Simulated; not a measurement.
# ZrO2 (Cubic zirconia, Fm-3m) under biaxial strain in the (001) plane, part 2 of 2

Aim: how do the optical modes of ZrO2 (Cubic zirconia, Fm-3m) shift and split under this strain?

DFT LDA, scalar-relativistic, plane waves, PAW; PAW set soft_1.

So far, mean high-frequency dielectric constant: step 4 (zone-centre response at rest) 5.80; step 6 (strain 4 %) 5.93.

The database entry behind the starting cell differs from later determinations by our own check (about 0.5 % short), so it need not match the best structure at ambient conditions.

## 8. Modes of this member: biaxial strain of -4 % in the (001) plane

The zone-centre modes follow for biaxial strain of -4 % in the (001) plane, with the response to a field.

input.yaml reads:

```yaml
crystal:
  lattice:
    - [0.0, 2.4127073985, 2.5594029956]
    - [2.4127073985, 0.0, 2.5594029956]
    - [2.4127073985, 2.4127073985, 0.0]
  atoms:
    - { symbol: O, position: [0.25, 0.25, 0.25] }
    - { symbol: O, position: [0.75, 0.75, 0.75] }
    - { symbol: Zr, position: [0.0, 0.0, 0.0] }
kpoints:
  mp_grid: { grid: [8, 8, 8] }
hamiltonian:
  xc: lda
  pseudopotentials: { kind: paw, paw: { folder: soft_1 }, xc_functional: pbe }
scf:
  occupations: { method: fixed }
output:
  eigenvalues: true
phonons:
  method: dfpt
  dielectric: true
  rigid_motions: translations
```

Launch:

```sh
dft run input.yaml --threads 4 --pin off --max-ram 10240MiB --backend cpu --events-out ev --progress --plain --runs-dir out
```

It took 1.7 min on 4 threads of Intel Xeon at 2.50GHz (Skylake/Cascade Lake), shared host; peak memory 0.78 GiB.

Numbers from this step:

```
sum-rule residual before enforcement                    : 2.69e-5 eV/Å²
miss of the charge sum rule                             : 4.36e-4 e
estimated error of the dielectric tensor                : 0.01577
estimated error of the Born charges                     : 0.02011 e
highest optical mode at the zone centre (no LO-TO term) : 666.7 cm⁻¹
lowest optical zone-centre mode                         : 321.8 cm⁻¹
mean high-frequency dielectric constant                 : 5.813
largest Born charge (third of the trace)                : 5.786 e
mean static dielectric constant                         : 28.04
top of the zone-centre spectrum with the field          : 725.8 cm⁻¹
```

Without the LO-TO term. Patterns of degenerate modes are one choice out of their space. The modes at Γ (shares of kinetic energy by element, %):

| mode | frequency (cm⁻¹) | symmetry | O % | Zr % |
| --- | --- | --- | --- | --- |
| 1 | 0.0 | acoustic | 26 | 74 |
| 2 | 0.0 | acoustic | 26 | 74 |
| 3 | 0.0 | acoustic | 26 | 74 |
| 4 | 321.8 | Eu | 74 | 26 |
| 5 | 321.8 | Eu | 74 | 26 |
| 6 | 328.6 | A2u | 74 | 26 |
| 7 | 569.2 | B1g | 100 | 0 |
| 8 | 666.7 | Eg | 100 | 0 |
| 9 | 666.7 | Eg | 100 | 0 |

Transverse modes. Lines of the infrared spectrum (strongest = 100):

| position (cm⁻¹) | label | relative intensity |
| --- | --- | --- |
| 322 | Eu | 100 |
| 329 | A2u | 57 |
| 569 | B1g | 0.0 |
| 667 | Eg | 0.0 |

Without the LO-TO term the lowest optical mode is real, 322 cm⁻¹, and the highest lies at 666.7 cm⁻¹.

## 9. All members side by side

The members are set side by side, also those not shown above.

Stress is positive in compression; energies are extrapolated to zero smearing, and E0 is that at rest; the axis is the normal of the plane; the edges not held and the atoms are relaxed in each cell. State of the crystal along the series:

| strain (%) | in-plane stress (GPa) | free strain along [001] (%) | E - E0 (meV/atom) | gap on mesh (eV) | ε∞ along the axis | ε∞ across the axis, mean | ε0 along the axis | ε0 across the axis, mean | largest Born charge in size, a third of the trace (e) | top mode with the field, highest of q along x, y and z (cm⁻¹) |
| --- | --- | --- | --- | --- | --- | --- | --- | --- | --- | --- |
| -4 | 29.55 | 1.837 | 73.61 | 2.798 | 6.093 | 5.674 | 29.72 | 27.2 | 5.786 | 725.8 |
| -3 | 21.43 | 1.339 | 40.61 | 2.98 | 6.002 | 5.694 | 30.96 | 28.79 | 5.771 | 710.3 |
| -2 | 13.82 | 0.8662 | 17.73 | 3.131 | 5.921 | 5.721 | 32.55 | 30.86 | 5.758 | 695 |
| -1 | 6.679 | 0.4196 | 4.339 | 3.254 | 5.855 | 5.757 | 34.57 | 33.56 | 5.749 | 679.5 |
| 0 | -0.003865 | 0 | 0 | 3.351 | 5.801 | 5.801 | 37.14 | 37.14 | 5.743 | 664 |
| 1 | -6.243 | -0.3958 | 4.205 | 3.135 | 5.758 | 5.852 | 40.44 | 41.98 | 5.74 | 652.4 |
| 2 | -12.06 | -0.7648 | 16.45 | 2.925 | 5.725 | 5.909 | 44.76 | 48.79 | 5.739 | 640.5 |
| 3 | -17.48 | -1.107 | 36.33 | 2.72 | 5.704 | 5.972 | 50.56 | 58.95 | 5.74 | 628 |
| 4 | -22.51 | -1.426 | 63.35 | 2.521 | 5.694 | 6.046 | 58.64 | 75.54 | 5.744 | 615.1 |

Without the LO-TO term; optical modes are counted from below at rest and tracked from member to member by their patterns, and modes that stay within 0.3 cm⁻¹ of each other stand once; labels, where given, are those at rest, then, where named, those of the strained cell; the edges not held and the atoms are relaxed in each cell. Optical modes along the series:

| strain (%) | optical mode 1 T1u to Eu pair part (cm⁻¹) | optical mode 2 T1u to A2u single part (cm⁻¹) | optical mode 3 T2g to Eg pair part (cm⁻¹) | optical mode 4 T2g single part (cm⁻¹) |
| --- | --- | --- | --- | --- |
| -4 | 321.8 | 328.6 | 666.7 | 569.2 |
| -3 | 309.2 | 312.8 | 645.2 | 573 |
| -2 | 295.2 | 296.4 | 623.7 | 576.1 |
| -1 | 279.6 | 279.6 | 602.1 | 578.5 |
| 0 | 262.4 | 262.4 | 580.3 | 580.3 |
| 1 | 243.6 | 244.7 | 558.4 | 581.7 |
| 2 | 222.9 | 226.5 | 536.3 | 582.7 |
| 3 | 199.9 | 207.6 | 513.9 | 583.4 |
| 4 | 174 | 187.9 | 491.3 | 583.8 |

Value and slope at zero strain of a cubic (a lower polynomial where under five rows exist) through the rows within 2 % of rest. Slopes at rest:

| mode | frequency (cm⁻¹) | shift per percent of strain (cm⁻¹) | shift per GPa of compressive stress (cm⁻¹) |
| --- | --- | --- | --- |
| optical mode 1 T1u to Eu pair part | 262.4 | -17.97 | 2.78 |
| optical mode 2 T1u to A2u single part | 262.4 | -17.45 | 2.7 |
| optical mode 3 T2g to Eg pair part | 580.3 | -21.86 | 3.38 |
| optical mode 4 T2g single part | 580.3 | 1.61 | -0.25 |

## 10. Outcome

- members: 9
- highest optical mode at the zone centre (no LO-TO term), at rest: 580.3 cm⁻¹
- biaxial modulus in the (001) plane: 646 GPa
- optical mode 1 T1u to Eu pair part, shift per percent: -17.97 cm⁻¹
- optical mode 2 T1u to A2u single part, shift per percent: -17.45 cm⁻¹
- optical mode 3 T2g to Eg pair part, shift per percent: -21.86 cm⁻¹
- optical mode 4 T2g single part, shift per percent: 1.61 cm⁻¹

The stress changes by 6.46 GPa for each percent, a biaxial modulus of 646 GPa in the (001) plane. For each percent the free edge responds with -0.41 %. The strain lowers the symmetry: the level at 580.3 cm⁻¹ splits, into 666.7 and 569.2 cm⁻¹ at -4 %. Within 2 % of rest optical mode 4 T2g single part bends away from a straight line, so a single slope holds only near rest. The fastest shift in the table of slopes is -21.9 cm⁻¹ for each percent (optical mode 3 T2g to Eg pair part), or 3.4 cm⁻¹ for each GPa of compressive stress. For small strain, the measured shift of a line that Raman or infrared light can see, divided by its slope, estimates the stress, if the state of stress is of this kind. For infrared-active modes these slopes hold for the transverse lines; longitudinal ones carry the field and shift otherwise. These are harmonic frequencies at zero temperature: anharmonic shifts, linewidths and thermal expansion are left out. The PAW files were made for PBE; the program adapts parts of them to the functional of the run, but their partial waves stay those of PBE, an approximation that was not tested in this session. Only the zone centre was solved, so an instability at another wavevector cannot show here. The cubic phase of this oxide is a high-temperature one, known to be unstable at zero temperature to an oxygen mode at X.

[Logs are printed without paths, hosts, clocks, repeated set-up lines and the standing remarks that a program may print on its own settings, such as how far it seeks lower states.]

[Hosts, paths, dates, database ids (printed as entryN), source tags and the programs' standing remarks are cut or masked in the printed files.]
